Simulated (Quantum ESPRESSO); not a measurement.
## Mn2N: parallel and opposed starts

Aim: find out which collinear order of Mn2N costs least.

Program: Quantum ESPRESSO 7.5. Level of theory: LDA with U = 4 eV on Mn d (ortho-atomic projectors); plane waves with GBRV 1.5 LDA potentials, no spin-orbit coupling. Results are calculated unless marked as measured.

### 1. Starting point

The structure is orthorhombic, space group Pbcn (No. 60). The conventional cell has a = 4.391 Å, b = 5.623 Å, c = 4.872 Å, α = 90.00°, β = 90.00°, γ = 90.00°. Mn has 3 N at 1.95 to 1.98 Å nearest. N has 6 Mn at 1.95 to 1.98 Å nearest. Farther neighbours and most contacts between anions are not listed.

The cell comes from Materials Project 2023-11-01, a database of computed structures, and need not be the stable phase.

### 2. Start 1: ferro ++++++++

The signs are those of the starting moments on the seeded atoms, the atoms that are given a moment.

Contents of pw.in:

```
&CONTROL
  calculation = 'scf'
  prefix = 'pwscf'
  outdir = './tmp'
  pseudo_dir = './pseudo'
  disk_io = 'nowf'
/
&SYSTEM
  ibrav = 0
  celldm(1) = 8
  nat = 12
  ntyp = 2
  ecutwfc = 40
  ecutrho = 280
  nbnd = 105
  occupations = 'smearing'
  smearing = 'fd'
  degauss = 0.00367493
  nspin = 2
  starting_magnetization(1) = 0.3
  starting_magnetization(2) = 0
/
&ELECTRONS
  conv_thr = 2.4d-08
  electron_maxstep = 150
  mixing_beta = 0.3
/
ATOMIC_SPECIES
Mn     54.9380 mn_lda_v1.5.uspp.F.UPF
N      14.0070 n_lda_v1.2.uspp.F.UPF
CELL_PARAMETERS alat
   1.0371544611463    0.0000000000000    0.0000000000000
   0.0000000000000    1.3282226101311    0.0000000000000
   0.0000000000000    0.0000000000000    1.1509540518066
ATOMIC_POSITIONS crystal
Mn      0.7454643500    0.3765306000    0.0823664100
Mn      0.2454643500    0.1234694000    0.9176335900
Mn      0.7545356500    0.1234694000    0.5823664100
Mn      0.2545356500    0.3765306000    0.4176335900
Mn      0.7454643500    0.6234694000    0.5823664100
Mn      0.2454643500    0.8765306000    0.4176335900
Mn      0.7545356500    0.8765306000    0.0823664100
Mn      0.2545356500    0.6234694000    0.9176335900
N       0.0000000000    0.3721698000    0.7500000000
N       0.5000000000    0.1278302000    0.2500000000
N       0.0000000000    0.6278302000    0.2500000000
N       0.5000000000    0.8721698000    0.7500000000
K_POINTS automatic
4 4 4 0 0 0
HUBBARD {ortho-atomic}
U Mn-3d 4.0000
```

Launch:

```
$ OMP_NUM_THREADS=1 mpirun -n 4 pw.x -nk 4 -in pw.in > pw.out
```

What it wrote:

```text
Program PWSCF v.7.5 starts

     Message from routine setup:
     using ibrav=0 with symmetry is DISCOURAGED, use correct ibrav instead

     K-points division:     npool     =       4
     Subspace diagonalization in iterative solution of the eigenvalue problem:

     G-vector sticks info
     --------------------
     sticks:   dense  smooth     PW     G-vecs:    dense   smooth      PW
     Sum        1965    1127    333                64209    27743    4529

     Using Slab Decomposition

     bravais-lattice index     =            0
     lattice parameter (alat)  =       8.0000  a.u.
     unit-cell volume          =     811.7873 (a.u.)^3
     number of atoms/cell      =           12
     number of atomic types    =            2
     number of electrons       =       140.00
     number of Kohn-Sham states=          105
     kinetic-energy cutoff     =      40.0000  Ry
     charge density cutoff     =     280.0000  Ry
     scf convergence threshold =      2.4E-08
     mixing beta               =       0.3000
     number of iterations used =            8  plain     mixing
     Exchange-correlation= SLA  PZ   NOGX NOGC
                           (   1   1   0   0   0   0   0)
     Hubbard projectors: ortho-atomic
     Hubbard parameters of DFT+U (Dudarev formulation) in eV:
     U(Mn-3d) =  4.0000

     Internal variables: lda_plus_u =T, lda_plus_u_kind = 0

     Internal variables: orbital_resolved =F, hub_pot_fix =F, apply_U = F

     celldm(1)=   8.000000  celldm(2)=   0.000000  celldm(3)=   0.000000
     celldm(4)=   0.000000  celldm(5)=   0.000000  celldm(6)=   0.000000

     crystal axes: (cart. coord. in units of alat)
               a(1) = (   1.037154   0.000000   0.000000 )
               a(2) = (   0.000000   1.328223   0.000000 )
               a(3) = (   0.000000   0.000000   1.150954 )

     reciprocal axes: (cart. coord. in units 2 pi/alat)
               b(1) = (  0.964177  0.000000  0.000000 )
               b(2) = (  0.000000  0.752886  0.000000 )
               b(3) = (  0.000000  0.000000  0.868844 )

     PseudoPot. # 1 for Mn read from file:
     mn_lda_v1.5.uspp.F.UPF
     Pseudo is Ultrasoft + core correction, Zval = 15.0
     Generated by new atomic code, or converted to UPF format
     Using radial grid of  859 points,  6 beta functions with:
                l(1) =   0
                l(2) =   0
                l(3) =   1
                l(4) =   1
                l(5) =   2
                l(6) =   2
     Q(r) pseudized with  8 coefficients,  rinner =    0.950   0.950   0.950
                                                       0.950   0.950

     PseudoPot. # 2 for N  read from file:
     n_lda_v1.2.uspp.F.UPF
     Pseudo is Ultrasoft + core correction, Zval =  5.0
     Generated by new atomic code, or converted to UPF format
     Using radial grid of  729 points,  4 beta functions with:
                l(1) =   0
                l(2) =   0
                l(3) =   1
                l(4) =   1
     Q(r) pseudized with  8 coefficients,  rinner =    0.900   0.900   0.900

     atomic species   valence    mass     pseudopotential
     Mn               15.00    54.93800     Mn( 1.00)
     N                 5.00    14.00700     N ( 1.00)

     Starting magnetic structure
     atomic species   magnetization
     Mn              0.300
     N               0.000

      8 Sym. Ops., with inversion, found ( 6 have fractional translation)

   Cartesian axes

     site n.     atom                  positions (alat units)
         1        Mn     tau(   1) = (   0.7731617   0.5001165   0.0948000  )
         2        Mn     tau(   2) = (   0.2545844   0.1639948   1.0561541  )
         3        Mn     tau(   3) = (   0.7825700   0.1639948   0.6702770  )
         4        Mn     tau(   4) = (   0.2639928   0.5001165   0.4806771  )
         5        Mn     tau(   5) = (   0.7731617   0.8281062   0.6702770  )
         6        Mn     tau(   6) = (   0.2545844   1.1642278   0.4806771  )
         7        Mn     tau(   7) = (   0.7825700   1.1642278   0.0948000  )
         8        Mn     tau(   8) = (   0.2639928   0.8281062   1.0561541  )
         9        N      tau(   9) = (   0.0000000   0.4943243   0.8632155  )
        10        N      tau(  10) = (   0.5185772   0.1697870   0.2877385  )
        11        N      tau(  11) = (   0.0000000   0.8338983   0.2877385  )
        12        N      tau(  12) = (   0.5185772   1.1584356   0.8632155  )

     number of k points=    27  Fermi-Dirac smearing, width (Ry)=  0.0037
                       cart. coord. in units 2pi/alat
        k(    1) = (   0.0000000   0.0000000   0.0000000), wk =   0.0156250
        k(    2) = (   0.0000000   0.0000000   0.2172111), wk =   0.0312500
        k(    3) = (   0.0000000   0.0000000  -0.4344222), wk =   0.0156250
        k(    4) = (   0.0000000   0.1882215   0.0000000), wk =   0.0312500
        k(    5) = (   0.0000000   0.1882215   0.2172111), wk =   0.0625000
        [... 22 further k-points ...]

     Dense  grid:    64209 G-vectors     FFT dimensions: (  48,  60,  50)

     Smooth grid:    27743 G-vectors     FFT dimensions: (  36,  48,  40)

     Check: negative core charge=   -0.000067
     Generating pointlists ...
     new r_m :   0.1896 (alat units)  1.5164 (a.u.) for type    1
     new r_m :   0.1896 (alat units)  1.5164 (a.u.) for type    2

     Initial potential from superposition of free atoms

     starting charge     135.9994, renormalised to     140.0000

     STARTING HUBBARD OCCUPATIONS:

     =================== HUBBARD OCCUPATIONS ===================
     ------------------------ ATOM    1 ------------------------
     Tr[ns(  1)] (up, down, total) =   5.00000  0.00000  5.00000
     Atomic magnetic moment for atom   1 =   5.00000
     [... lines left out ...]
     ------------------------ ATOM    2 ------------------------
     Tr[ns(  2)] (up, down, total) =   5.00000  0.00000  5.00000
     Atomic magnetic moment for atom   2 =   5.00000
     [... lines left out ...]
     ------------------------ ATOM    3 ------------------------
     Tr[ns(  3)] (up, down, total) =   5.00000  0.00000  5.00000
     Atomic magnetic moment for atom   3 =   5.00000
     [... lines left out ...]
     ------------------------ ATOM    4 ------------------------
     Tr[ns(  4)] (up, down, total) =   5.00000  0.00000  5.00000
     Atomic magnetic moment for atom   4 =   5.00000
     [... lines left out ...]
     ------------------------ ATOM    5 ------------------------
     Tr[ns(  5)] (up, down, total) =   5.00000  0.00000  5.00000
[...]
[... lines left out ...]
     Number of occupied Hubbard levels =   40.0000

     Atomic wfc used for Hubbard projectors are orthogonalized

     Starting wfcs are  120 randomized atomic wfcs

     Self-consistent Calculation

     iteration #  1     ecut=    40.00 Ry     beta= 0.30
     Davidson diagonalization with overlap
     ethr =  1.00E-02,  avg # of iterations =  2.7

     =================== HUBBARD OCCUPATIONS ===================
     ------------------------ ATOM    1 ------------------------
     Tr[ns(  1)] (up, down, total) =   4.35821  0.50682  4.86503
     Atomic magnetic moment for atom   1 =   3.85139
     [... lines left out ...]
     ------------------------ ATOM    2 ------------------------
     Tr[ns(  2)] (up, down, total) =   4.35821  0.50682  4.86503
     Atomic magnetic moment for atom   2 =   3.85139
     [... lines left out ...]
     ------------------------ ATOM    3 ------------------------
     Tr[ns(  3)] (up, down, total) =   4.35821  0.50682  4.86503
     Atomic magnetic moment for atom   3 =   3.85139
     [... lines left out ...]
     ------------------------ ATOM    4 ------------------------
     Tr[ns(  4)] (up, down, total) =   4.35821  0.50682  4.86503
     Atomic magnetic moment for atom   4 =   3.85139
     [... lines left out ...]
     ------------------------ ATOM    5 ------------------------
     Tr[ns(  5)] (up, down, total) =   4.35821  0.50682  4.86503
     Atomic magnetic moment for atom   5 =   3.85139
     [... lines left out ...]
     ------------------------ ATOM    6 ------------------------
     Tr[ns(  6)] (up, down, total) =   4.35821  0.50682  4.86503
     Atomic magnetic moment for atom   6 =   3.85139
     [... lines left out ...]
     ------------------------ ATOM    7 ------------------------
     Tr[ns(  7)] (up, down, total) =   4.35821  0.50682  4.86503
     Atomic magnetic moment for atom   7 =   3.85139
     [... lines left out ...]
     ------------------------ ATOM    8 ------------------------
     Tr[ns(  8)] (up, down, total) =   4.35821  0.50682  4.86503
     Atomic magnetic moment for atom   8 =   3.85139
     [... lines left out ...]
     Number of occupied Hubbard levels =   38.9202

     total energy              =   -1766.86303256 Ry
     estimated scf accuracy    <       8.00985823 Ry

     total magnetization       =    30.09 Bohr mag/cell
     absolute magnetization    =    30.53 Bohr mag/cell

     iteration #  2     ecut=    40.00 Ry     beta= 0.30
     Davidson diagonalization with overlap
     ethr =  5.72E-03,  avg # of iterations =  1.8

     total energy              =   -1768.42222721 Ry
     estimated scf accuracy    <       0.50582976 Ry

     total magnetization       =    28.49 Bohr mag/cell
     absolute magnetization    =    29.76 Bohr mag/cell

     iteration #  3     ecut=    40.00 Ry     beta= 0.30
     Davidson diagonalization with overlap
     ethr =  3.61E-04,  avg # of iterations =  3.3

     total energy              =   -1768.52204537 Ry
     estimated scf accuracy    <       0.10479599 Ry

     total magnetization       =    29.04 Bohr mag/cell
     absolute magnetization    =    30.08 Bohr mag/cell

     [... further iterations left out ...]

     iteration # 11     ecut=    40.00 Ry     beta= 0.30
     Davidson diagonalization with overlap
     ethr =  6.23E-09,  avg # of iterations =  2.0

     total energy              =   -1768.56096344 Ry
     estimated scf accuracy    <       0.00000257 Ry

     total magnetization       =    26.77 Bohr mag/cell
     absolute magnetization    =    28.44 Bohr mag/cell

     iteration # 12     ecut=    40.00 Ry     beta= 0.30
     Davidson diagonalization with overlap
     ethr =  1.84E-09,  avg # of iterations =  1.5

     total energy              =   -1768.56096496 Ry
     estimated scf accuracy    <       0.00000019 Ry

     total magnetization       =    26.77 Bohr mag/cell
     absolute magnetization    =    28.44 Bohr mag/cell

     iteration # 13     ecut=    40.00 Ry     beta= 0.30
     Davidson diagonalization with overlap
     ethr =  1.37E-10,  avg # of iterations =  2.0

     total energy              =   -1768.56096514 Ry
     estimated scf accuracy    <       0.00000008 Ry

     total magnetization       =    26.76 Bohr mag/cell
     absolute magnetization    =    28.44 Bohr mag/cell

     iteration # 14     ecut=    40.00 Ry     beta= 0.30
     Davidson diagonalization with overlap
     ethr =  5.36E-11,  avg # of iterations =  1.5

     Magnetic moment per site  (integrated on atomic sphere of radius R)
     atom   1 (R=0.190)  charge= 12.0328  magn=  3.0224
     atom   2 (R=0.190)  charge= 12.0328  magn=  3.0224
     atom   3 (R=0.190)  charge= 12.0328  magn=  3.0224
     atom   4 (R=0.190)  charge= 12.0328  magn=  3.0224
     atom   5 (R=0.190)  charge= 12.0328  magn=  3.0224
     atom   6 (R=0.190)  charge= 12.0328  magn=  3.0224
     atom   7 (R=0.190)  charge= 12.0328  magn=  3.0224
     atom   8 (R=0.190)  charge= 12.0328  magn=  3.0224
     atom   9 (R=0.190)  charge=  4.2802  magn= -0.1639
     atom  10 (R=0.190)  charge=  4.2802  magn= -0.1639
     atom  11 (R=0.190)  charge=  4.2802  magn= -0.1639
     atom  12 (R=0.190)  charge=  4.2802  magn= -0.1639

     End of self-consistent calculation

     =================== HUBBARD OCCUPATIONS ===================
     ------------------------ ATOM    1 ------------------------
     Tr[ns(  1)] (up, down, total) =   4.53591  0.99428  5.53019
     Atomic magnetic moment for atom   1 =   3.54164
     [... lines left out ...]
     ------------------------ ATOM    2 ------------------------
     Tr[ns(  2)] (up, down, total) =   4.53591  0.99428  5.53019
     Atomic magnetic moment for atom   2 =   3.54164
     [... lines left out ...]
     ------------------------ ATOM    3 ------------------------
     Tr[ns(  3)] (up, down, total) =   4.53591  0.99428  5.53019
     Atomic magnetic moment for atom   3 =   3.54164
     [... lines left out ...]
     ------------------------ ATOM    4 ------------------------
     Tr[ns(  4)] (up, down, total) =   4.53591  0.99428  5.53019
     Atomic magnetic moment for atom   4 =   3.54164
     [... lines left out ...]
     ------------------------ ATOM    5 ------------------------
     Tr[ns(  5)] (up, down, total) =   4.53591  0.99428  5.53019
     Atomic magnetic moment for atom   5 =   3.54164
     [... lines left out ...]
     ------------------------ ATOM    6 ------------------------
     Tr[ns(  6)] (up, down, total) =   4.53591  0.99428  5.53019
     Atomic magnetic moment for atom   6 =   3.54164
     [... lines left out ...]
     ------------------------ ATOM    7 ------------------------
     Tr[ns(  7)] (up, down, total) =   4.53591  0.99428  5.53019
     Atomic magnetic moment for atom   7 =   3.54164
     [... lines left out ...]
     ------------------------ ATOM    8 ------------------------
     Tr[ns(  8)] (up, down, total) =   4.53591  0.99428  5.53019
     Atomic magnetic moment for atom   8 =   3.54164
     [... lines left out ...]
     Number of occupied Hubbard levels =   44.2415

     [... lines left out ...]
     the Fermi energy is    17.2263 ev

!    total energy              =   -1768.56096519 Ry
     estimated scf accuracy    <       0.00000001 Ry
     smearing contrib. (-TS)   =      -0.00451502 Ry
     internal energy E=F+TS    =   -1768.55645016 Ry

     The total energy is F=E-TS. E is the sum of the following terms:
     one-electron contribution =    -733.02097282 Ry
     hartree contribution      =     448.49278106 Ry
     xc contribution           =    -233.14364148 Ry
     ewald contribution        =   -1252.26495761 Ry
     Hubbard energy            =       1.38034068 Ry

     total magnetization       =    26.76 Bohr mag/cell
     absolute magnetization    =    28.44 Bohr mag/cell

     convergence has been achieved in  14 iterations

=------------------------------------------------------------------------------=
   JOB DONE.
=------------------------------------------------------------------------------=
```

The job ended after 2 min (4 MPI ranks of Intel Xeon Platinum 8488C (Sapphire Rapids), shared host; peak memory 0.97 GiB).

Spin moment in the atom's sphere by atom:

```tsv
atom	spin moment in the atom's sphere (μB)
Mn1	3.02
Mn2	3.02
Mn3	3.02
Mn4	3.02
Mn5	3.02
Mn6	3.02
Mn7	3.02
Mn8	3.02
N9	-0.16
N10	-0.16
N11	-0.16
N12	-0.16
```

Numbers from this step:

```
smearing term TS       : 0.06143 eV
magnetization          : 26.77 μB
absolute magnetization : 28.44 μB
final state            : ferromagnetic
```

[end of part 1 of 2]

[Logs and program files are shortened in this print: banners, set-up blocks, solver, clock and traceback lines can be left out without a mark of their own.]

[Logs are printed without paths, hosts, clocks, repeated set-up lines and the standing remarks that a program may print on its own settings, such as how far it seeks lower states.]

[Hosts, paths, dates, database ids (printed as entryN), source tags and the programs' standing remarks are cut or masked in the printed files.]

[Where a cell is said to come from a database of computed structures, the database is the Materials Project.]
